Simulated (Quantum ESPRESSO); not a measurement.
# Canted and collinear textures of CaMn2P2

Aim: see whether a non-collinear arrangement of the moments of CaMn2P2 lies under the collinear ones.

Main program and level: Quantum ESPRESSO 7.5; LDA; plane waves with GBRV 1.5 LDA potentials, no spin-orbit coupling.

## (1) The starting structure

It takes space group P-3m1 (No. 164, trigonal). Conventional cell: a = 3.795 Å, b = 3.795 Å, c = 6.782 Å, α = 90.00°, β = 90.00°, γ = 120.00°. Ca has 6 P at 2.91 Å nearest. Nearest to Mn lie 4 P at 2.27 to 2.30 Å. Nearest to P lie 4 Mn at 2.27 to 2.30 Å and 3 Ca at 2.91 Å. Farther neighbours are not listed.

The cell comes from Materials Project 2023-11-01, a database of computed structures, and need not be the stable phase.

## (2) Start 1: collinear parallel

Contents of pw.in:

```
&CONTROL
  calculation = 'scf'
  prefix = 'pwscf'
  outdir = './tmp'
  pseudo_dir = './pseudo'
  disk_io = 'nowf'
/
&SYSTEM
  ibrav = 0
  nat = 5
  ntyp = 3
  ecutwfc = 34
  ecutrho = 238
  nbnd = 68
  occupations = 'smearing'
  smearing = 'fd'
  degauss = 0.00734986
  noncolin = .true.
  starting_magnetization(1) = 0
  starting_magnetization(2) = 0.2333
  angle1(2) = 0
  angle2(2) = 0
  starting_magnetization(3) = 0
/
&ELECTRONS
  conv_thr = 5d-08
  electron_maxstep = 150
  mixing_beta = 0.3
/
ATOMIC_SPECIES
Ca     40.0780 ca_lda_v1.uspp.F.UPF
Mn     54.9380 mn_lda_v1.5.uspp.F.UPF
P      30.9738 p_lda_v1.5.uspp.F.UPF
CELL_PARAMETERS angstrom
   3.7945547274    0.0000000000    0.0000000000
  -1.8972773637    3.2861807900    0.0000000000
   0.0000000000    0.0000000000    6.7817440000
ATOMIC_POSITIONS crystal
Ca      0.0000000000    0.0000000000    0.0000000000
Mn      0.3333333300    0.6666666700    0.6166500000
Mn      0.6666666700    0.3333333300    0.3833500000
P       0.6666666700    0.3333333300    0.7180050000
P       0.3333333300    0.6666666700    0.2819950000
K_POINTS automatic
5 5 3 0 0 0
```

Run with:

```bash
OMP_NUM_THREADS=1 mpirun -n 4 pw.x -nk 4 -in pw.in > pw.out
```

Log:

```text
Program PWSCF v.7.5 starts

     Message from routine setup:
     using ibrav=0 with symmetry is DISCOURAGED, use correct ibrav instead

     K-points division:     npool     =       4
     Subspace diagonalization in iterative solution of the eigenvalue problem:

     bravais-lattice index     =            0
     lattice parameter (alat)  =       7.1707  a.u.
     unit-cell volume          =     570.6769 (a.u.)^3
     number of atoms/cell      =            5
     number of atomic types    =            3
     number of electrons       =        50.00
     number of Kohn-Sham states=           68
     kinetic-energy cutoff     =      34.0000  Ry
     charge density cutoff     =     238.0000  Ry
     scf convergence threshold =      5.0E-08
     mixing beta               =       0.3000
     number of iterations used =            8  plain     mixing
     Exchange-correlation=  SLA  PZ   NOGX NOGC
                           (   1   1   0   0   0   0   0)
     Noncollinear calculation without spin-orbit

     celldm(1)=   7.170669  celldm(2)=   0.000000  celldm(3)=   0.000000
     celldm(4)=   0.000000  celldm(5)=   0.000000  celldm(6)=   0.000000

     crystal axes: (cart. coord. in units of alat)
               a(1) = (   1.000000   0.000000   0.000000 )
               a(2) = (  -0.500000   0.866025   0.000000 )
               a(3) = (   0.000000   0.000000   1.787231 )

     reciprocal axes: (cart. coord. in units 2 pi/alat)
               b(1) = (  1.000000  0.577350 -0.000000 )
               b(2) = (  0.000000  1.154701  0.000000 )
               b(3) = (  0.000000 -0.000000  0.559525 )

     PseudoPot. # 1 for Ca read from file:
     ca_lda_v1.uspp.F.UPF
     Pseudo is Ultrasoft + core correction, Zval = 10.0

     PseudoPot. # 2 for Mn read from file:
     mn_lda_v1.5.uspp.F.UPF
     Pseudo is Ultrasoft + core correction, Zval = 15.0

     PseudoPot. # 3 for P  read from file:
     p_lda_v1.5.uspp.F.UPF
     Pseudo is Ultrasoft + core correction, Zval =  5.0

     atomic species   valence    mass     pseudopotential
     Ca               10.00    40.07800     Ca( 1.00)
     Mn               15.00    54.93800     Mn( 1.00)
     P                 5.00    30.97380     P ( 1.00)

     12 Sym. Ops., with inversion, found

   Cartesian axes

     site n.     atom                  positions (alat units)
         1        Ca     tau(   1) = (   0.0000000   0.0000000   0.0000000  )
         2        Mn     tau(   2) = (  -0.0000000   0.5773503   1.1020957  )
         3        Mn     tau(   3) = (   0.5000000   0.2886751   0.6851348  )
         4        P      tau(   4) = (   0.5000000   0.2886751   1.2832404  )
         5        P      tau(   5) = (  -0.0000000   0.5773503   0.5039901  )

     number of k points=    12  Fermi-Dirac smearing, width (Ry)=  0.0073
                       cart. coord. in units 2pi/alat
        k(    1) = (   0.0000000   0.0000000   0.0000000), wk =   0.0133333
        k(    2) = (   0.0000000   0.0000000   0.1865083), wk =   0.0266667
        k(    3) = (   0.0000000   0.2309401   0.0000000), wk =   0.0800000
        k(    4) = (   0.0000000   0.2309401   0.1865083), wk =   0.0800000
        k(    5) = (   0.0000000   0.4618802   0.0000000), wk =   0.0800000
        [... 7 further k-points ...]

     Dense  grid:    35433 G-vectors     FFT dimensions: (  36,  36,  64)

     Smooth grid:    15281 G-vectors     FFT dimensions: (  27,  27,  48)

     Check: negative core charge=   -0.000018
     Generating pointlists ...
     new r_m :   0.3161 (alat units)  2.2669 (a.u.) for type    1
     new r_m :   0.2467 (alat units)  1.7691 (a.u.) for type    2
     new r_m :   0.2467 (alat units)  1.7691 (a.u.) for type    3

     Initial potential from superposition of free atoms

     starting charge      48.9948, renormalised to      50.0000

 ==============================================================================
     atom number    1 relative position :    0.0000   0.0000   0.0000
     charge :     8.513601  (integrated on a sphere of radius 0.316)
     magnetization :          0.000000    0.000000    0.008967
     magnetization/charge:    0.000000    0.000000    0.001053
     polar coord.: r, theta, phi [deg] :     0.008967    0.000000  360.000000

 ==============================================================================

 ==============================================================================
     atom number    2 relative position :   -0.0000   0.5774   1.1021
     charge :    13.070697  (integrated on a sphere of radius 0.247)
     magnetization :          0.000000    0.000000    2.985837
     magnetization/charge:    0.000000    0.000000    0.228437
     polar coord.: r, theta, phi [deg] :     2.985837    0.000000  360.000000

 ==============================================================================

 ==============================================================================
     atom number    3 relative position :    0.5000   0.2887   0.6851
     charge :    13.070697  (integrated on a sphere of radius 0.247)
     magnetization :          0.000000    0.000000    2.985837
     magnetization/charge:    0.000000    0.000000    0.228437
     polar coord.: r, theta, phi [deg] :     2.985837    0.000000  360.000000

 ==============================================================================

 ==============================================================================
     atom number    4 relative position :    0.5000   0.2887   1.2832
     charge :     2.668620  (integrated on a sphere of radius 0.247)
     magnetization :          0.000000    0.000000    0.045266
     magnetization/charge:    0.000000    0.000000    0.016962
     polar coord.: r, theta, phi [deg] :     0.045266    0.000000  360.000000

 ==============================================================================

 ==============================================================================
     atom number    5 relative position :   -0.0000   0.5774   0.5040
     charge :     2.668620  (integrated on a sphere of radius 0.247)
     magnetization :          0.000000    0.000000    0.045266
     magnetization/charge:    0.000000    0.000000    0.016962
     polar coord.: r, theta, phi [deg] :     0.045266    0.000000  360.000000

 ==============================================================================
     Starting wfcs are   88 randomized atomic wfcs

     Self-consistent Calculation

     iteration #  1     ecut=    34.00 Ry     beta= 0.30
     Davidson diagonalization with overlap
     ethr =  1.00E-02,  avg # of iterations =  3.4

     total energy              =    -528.30161715 Ry
     estimated scf accuracy    <       1.59596363 Ry

     total magnetization       =    -0.00    -0.00     4.24 Bohr mag/cell
     absolute magnetization    =     4.66 Bohr mag/cell

     iteration #  2     ecut=    34.00 Ry     beta= 0.30
     Davidson diagonalization with overlap
     ethr =  3.19E-03,  avg # of iterations =  3.2

     total energy              =    -528.44364637 Ry
     estimated scf accuracy    <       1.30610815 Ry

     total magnetization       =    -0.00    -0.00     4.29 Bohr mag/cell
     absolute magnetization    =     4.85 Bohr mag/cell

     [... further iterations left out ...]

     iteration # 13     ecut=    34.00 Ry     beta= 0.30
     Davidson diagonalization with overlap
     ethr =  7.19E-10,  avg # of iterations =  1.0

     total energy              =    -528.67449118 Ry
     estimated scf accuracy    <       0.00000014 Ry

     total magnetization       =    -0.00    -0.00     3.51 Bohr mag/cell
     absolute magnetization    =     3.88 Bohr mag/cell

     iteration # 14     ecut=    34.00 Ry     beta= 0.30
     Davidson diagonalization with overlap
     ethr =  2.79E-10,  avg # of iterations =  2.3

 ==============================================================================
     atom number    1 relative position :    0.0000   0.0000   0.0000
     charge :     8.365412  (integrated on a sphere of radius 0.316)
     magnetization :          0.000000   -0.000000   -0.002377
     magnetization/charge:    0.000000   -0.000000   -0.000284
     polar coord.: r, theta, phi [deg] :     0.002377  180.000000  360.000000

 ==============================================================================

 ==============================================================================
     atom number    2 relative position :   -0.0000   0.5774   1.1021
     charge :    12.868596  (integrated on a sphere of radius 0.247)
     magnetization :         -0.000000    0.000000    1.666332
     magnetization/charge:   -0.000000    0.000000    0.129488
     polar coord.: r, theta, phi [deg] :     1.666332    0.000000  360.000000

 ==============================================================================

 ==============================================================================
     atom number    3 relative position :    0.5000   0.2887   0.6851
     charge :    12.868596  (integrated on a sphere of radius 0.247)
     magnetization :         -0.000000    0.000000    1.666332
     magnetization/charge:   -0.000000    0.000000    0.129488
     polar coord.: r, theta, phi [deg] :     1.666332    0.000000  360.000000

 ==============================================================================

 ==============================================================================
     atom number    4 relative position :    0.5000   0.2887   1.2832
     charge :     2.686674  (integrated on a sphere of radius 0.247)
     magnetization :          0.000000   -0.000000   -0.056535
     magnetization/charge:    0.000000   -0.000000   -0.021043
     polar coord.: r, theta, phi [deg] :     0.056535  180.000000  360.000000

 ==============================================================================

 ==============================================================================
     atom number    5 relative position :   -0.0000   0.5774   0.5040
     charge :     2.686674  (integrated on a sphere of radius 0.247)
     magnetization :          0.000000   -0.000000   -0.056535
     magnetization/charge:    0.000000   -0.000000   -0.021043
     polar coord.: r, theta, phi [deg] :     0.056535  180.000000  360.000000

 ==============================================================================

     End of self-consistent calculation

     [... lines left out ...]
     the Fermi energy is    10.6912 ev

!    total energy              =    -528.67449122 Ry
     estimated scf accuracy    <       0.00000002 Ry
     smearing contrib. (-TS)   =      -0.00938140 Ry
     internal energy E=F+TS    =    -528.66510982 Ry

     The total energy is F=E-TS. E is the sum of the following terms:
     one-electron contribution =    -340.95073336 Ry
     hartree contribution      =     188.71292258 Ry
     xc contribution           =     -76.25619139 Ry
     ewald contribution        =    -300.17110765 Ry

     total magnetization       =    -0.00     0.00     3.51 Bohr mag/cell
     absolute magnetization    =     3.88 Bohr mag/cell

     convergence has been achieved in  14 iterations

=------------------------------------------------------------------------------=
   JOB DONE.
=------------------------------------------------------------------------------=
```

It took 49 s on 4 MPI ranks of Arm Neoverse N1, shared host; peak memory 0.5 GiB.

Spin moment in the atom's sphere by atom:

```tsv
atom	x (μB)	y (μB)	z (μB)	size
Ca1	0.00	0.00	0.00	0.00
Mn2	0.00	0.00	1.67	1.67
Mn3	0.00	0.00	1.67	1.67
P4	0.00	0.00	-0.06	0.06
P5	0.00	0.00	-0.06	0.06
```

This step gave:

```yaml
smearing_term_ts: 0.1276 eV
magnetization: 0, 0, 3.509 μB
absolute_magnetization: 3.877 μB
final_state: ferromagnetic
```

## (3) Start 2: two sublattices 120 degrees apart

pw.in, as its differences from that of step 2:

```diff
@@ -10,3 +10,3 @@
   nat = 5
-  ntyp = 3
+  ntyp = 4
   ecutwfc = 34
@@ -20,5 +20,8 @@
   starting_magnetization(2) = 0.2333
-  angle1(2) = 0
+  angle1(2) = 90
   angle2(2) = 0
-  starting_magnetization(3) = 0
+  starting_magnetization(3) = 0.2333
+  angle1(3) = 90
+  angle2(3) = 120
+  starting_magnetization(4) = 0
 /
@@ -31,3 +34,4 @@
 Ca     40.0780 ca_lda_v1.uspp.F.UPF
-Mn     54.9380 mn_lda_v1.5.uspp.F.UPF
+Mn1    54.9380 mn_lda_v1.5.uspp.F.UPF
+Mn2    54.9380 mn_lda_v1.5.uspp.F.UPF
 P      30.9738 p_lda_v1.5.uspp.F.UPF
@@ -39,4 +43,4 @@
 Ca      0.0000000000    0.0000000000    0.0000000000
-Mn      0.3333333300    0.6666666700    0.6166500000
-Mn      0.6666666700    0.3333333300    0.3833500000
+Mn1     0.3333333300    0.6666666700    0.6166500000
+Mn2     0.6666666700    0.3333333300    0.3833500000
 P       0.6666666700    0.3333333300    0.7180050000
```

Log:

```text
     [... lines left out ...]
Program PWSCF v.7.5 starts
     [... lines left out ...]
     number of atoms/cell      =            5
     [... lines left out ...]
     number of electrons       =        50.00
     number of Kohn-Sham states=           68
     kinetic-energy cutoff     =      34.0000  Ry
     charge density cutoff     =     238.0000  Ry
     scf convergence threshold =      5.0E-08
     [... lines left out ...]
     Noncollinear calculation without spin-orbit
     [... lines left out ...]
     No symmetry found
     [... lines left out ...]
     number of k points=    75  Fermi-Dirac smearing, width (Ry)=  0.0073
     [... lines left out ...]
     iteration # 81     ecut=    34.00 Ry     beta= 0.30
     [... lines left out ...]
     atom number    1 relative position :    0.0000   0.0000   0.0000
     [... lines left out ...]
     magnetization :         -0.001200   -0.002064   -0.000000
     [... lines left out ...]
     atom number    2 relative position :   -0.0000   0.5774   1.1021
     [... lines left out ...]
     magnetization :          0.841239    1.437376    0.000043
     [... lines left out ...]
     atom number    3 relative position :    0.5000   0.2887   0.6851
     [... lines left out ...]
     magnetization :          0.833689    1.443885    0.000029
     [... lines left out ...]
     atom number    4 relative position :    0.5000   0.2887   1.2832
     [... lines left out ...]
     magnetization :         -0.028472   -0.048796   -0.000001
     [... lines left out ...]
     atom number    5 relative position :   -0.0000   0.5774   0.5040
     [... lines left out ...]
     magnetization :         -0.028329   -0.048914   -0.000001
     [... lines left out ...]
     the Fermi energy is    10.6913 ev
!    total energy              =    -528.67449116 Ry
     estimated scf accuracy    <       0.00000002 Ry
     smearing contrib. (-TS)   =      -0.00938068 Ry
     [... lines left out ...]
     total magnetization       =     1.76     3.03     0.00 Bohr mag/cell
     absolute magnetization    =     3.88 Bohr mag/cell
     convergence has been achieved in  81 iterations
```

Elapsed: 33 min, on 4 MPI ranks; peak memory 0.75 GiB; 2.2 h of CPU time.

Spin moment in the atom's sphere by atom:

```tsv
atom	x (μB)	y (μB)	z (μB)	size
Ca1	0.00	0.00	0.00	0.00
Mn2	0.84	1.44	0.00	1.67
Mn3	0.83	1.44	0.00	1.67
P4	-0.03	-0.05	0.00	0.06
P5	-0.03	-0.05	0.00	0.06
```

Read from the output:

* smearing term TS: 0.1276 eV
* magnetization: 1.763, 3.033, 0 μB
* absolute magnetization: 3.877 μB
* final state: ferromagnetic

## (4) Start 3: random 2

pw.in, as its differences from that of step 3:

```diff
@@ -19,9 +19,10 @@
   starting_magnetization(1) = 0
-  starting_magnetization(2) = 0.2333
-  angle1(2) = 90
-  angle2(2) = 0
-  starting_magnetization(3) = 0.2333
-  angle1(3) = 90
-  angle2(3) = 120
+  starting_magnetization(2) = 0.2334
+  angle1(2) = 116.222
+  angle2(2) = 173.152
+  starting_magnetization(3) = 0.2335
+  angle1(3) = 60.611
+  angle2(3) = -64.523
   starting_magnetization(4) = 0
+  nosym = .true.
 /
```

Log:

```text
     [... lines left out ...]
Program PWSCF v.7.5 starts
     [... lines left out ...]
     number of atoms/cell      =            5
     [... lines left out ...]
     number of electrons       =        50.00
     number of Kohn-Sham states=           68
     kinetic-energy cutoff     =      34.0000  Ry
     charge density cutoff     =     238.0000  Ry
     scf convergence threshold =      5.0E-08
     [... lines left out ...]
     Noncollinear calculation without spin-orbit
     [... lines left out ...]
     No symmetry found
     [... lines left out ...]
     number of k points=    75  Fermi-Dirac smearing, width (Ry)=  0.0073
     [... lines left out ...]
     iteration # 84     ecut=    34.00 Ry     beta= 0.30
     [... lines left out ...]
     atom number    1 relative position :    0.0000   0.0000   0.0000
     [... lines left out ...]
     magnetization :         -0.000007   -0.000005   -0.000001
     [... lines left out ...]
     atom number    2 relative position :   -0.0000   0.5774   1.1021
     [... lines left out ...]
     magnetization :         -1.325070    0.926741   -0.972525
     [... lines left out ...]
     atom number    3 relative position :    0.5000   0.2887   0.6851
     [... lines left out ...]
     magnetization :          1.318717   -0.936174    0.974081
     [... lines left out ...]
     atom number    4 relative position :    0.5000   0.2887   1.2832
     [... lines left out ...]
     magnetization :          0.013721   -0.009488    0.010022
     [... lines left out ...]
     atom number    5 relative position :   -0.0000   0.5774   0.5040
     [... lines left out ...]
     magnetization :         -0.013557    0.009733   -0.010063
     [... lines left out ...]
     the Fermi energy is    10.6903 ev
!    total energy              =    -528.67162560 Ry
     estimated scf accuracy    <          9.1E-09 Ry
     smearing contrib. (-TS)   =      -0.01143623 Ry
     [... lines left out ...]
     total magnetization       =    -0.01    -0.01     0.00 Bohr mag/cell
     absolute magnetization    =     4.42 Bohr mag/cell
     convergence has been achieved in  84 iterations
```

Elapsed: 34 min, on 4 MPI ranks; peak memory 0.75 GiB.

Spin moment in the atom's sphere by atom:

```tsv
atom	x (μB)	y (μB)	z (μB)	size
Ca1	0.00	0.00	0.00	0.00
Mn2	-1.33	0.93	-0.97	1.89
Mn3	1.32	-0.94	0.97	1.89
P4	0.01	-0.01	0.01	0.02
P5	-0.01	0.01	-0.01	0.02
```

Numbers from this step:

```
smearing term TS       : 0.1556 eV
magnetization          : -0.007, -0.01, 0.002 μB
absolute magnetization : 4.415 μB
final state            : antiferromagnetic
```

(Part 1 of 2 ends here.)

[Logs and program files are shortened in this print: banners, set-up blocks, solver, clock and traceback lines can be left out without a mark of their own.]

[Logs are printed without paths, hosts, clocks, repeated set-up lines and the standing remarks that a program may print on its own settings, such as how far it seeks lower states.]

[Hosts, paths, dates, database ids (printed as entryN), source tags and the programs' standing remarks are cut or masked in the printed files.]

[Where a cell is said to come from a database of computed structures, the database is the Materials Project.]
